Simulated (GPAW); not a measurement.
Two runs on TlCl (Pm-3m).

The database entry behind the starting cell differs from later determinations by our own check (0.1 to 0.3 % short, probably kX units), so it need not match the best structure at ambient conditions.

```cif
data_structure
_symmetry_space_group_name_H-M 'P 1'
_symmetry_Int_Tables_number 1
_cell_length_a 3.8340
_cell_length_b 3.8340
_cell_length_c 3.8340
_cell_angle_alpha 90.000
_cell_angle_beta 90.000
_cell_angle_gamma 90.000
_cell_volume 56.36
loop_
_atom_site_label
_atom_site_type_symbol
_atom_site_fract_x
_atom_site_fract_y
_atom_site_fract_z
_atom_site_occupancy
Tl1 Tl 0.00000 0.00000 0.00000 1
Cl2 Cl 0.50000 0.50000 0.50000 1
```

The cell and positions come from the Crystallography Open Database and are kept as given unless a step says otherwise. Spin-orbit coupling is left out unless a run names it.

The first (GPAW, G0W0 on LDA, PAW, 4×4×4 mesh, 168 bands, screening to 120 eV, Godby-Needs plasmon pole) moved the gap on the mesh from 1.82 eV to 3.02 eV.

What gap does the second give (GPAW, one-shot HSE06 on LDA, PAW, 4×4×4 mesh, static)?

2.85 eV, that is −0.17 eV from the first. A hybrid holds a fixed share of exchange, and no screening is computed.

The 4×4×4 mesh is coarse for this cell, which bears on the long-range parts of exchange and screening.

Wall times in the study that this comes from, which may hold more runs than are used here (GPAW, TlCl, 2 atoms, cutoff 450 eV), all on 4 MPI ranks of Intel Xeon 6975P-C (Granite Rapids), shared host:

| run | level | k-mesh | bands | screening cutoff | frequencies | wall time |
| --- | --- | --- | --- | --- | --- | --- |
| SCF | LDA | 6×6×6 | – | – | – | 5.7 s |
| states at fixed density | LDA | 4×4×4 | 371 | – | – | 9.3 s |
| G0W0 | LDA | 4×4×4 | 168 | 120 eV | plasmon pole | 45 s |
| hybrid levels | HSE06 on LDA | 4×4×4 | – | – | – | 4.7 s |

Each time is that of one step. Some steps read the files of earlier runs, which need not all be listed here.

[Paths, hosts, dates, memory and timing lines, banners, echoed tables and standing remarks are left out of the program output.]

[Logs are printed without paths, hosts, clocks, repeated set-up lines and the standing remarks that a program may print on its own settings, such as how far it seeks lower states.]

[Runs of the session that timed out or met a known fault of the program may be left out.]

[Hosts, paths, dates, database ids (printed as entryN), source tags and the programs' standing remarks are cut or masked in the printed files.]
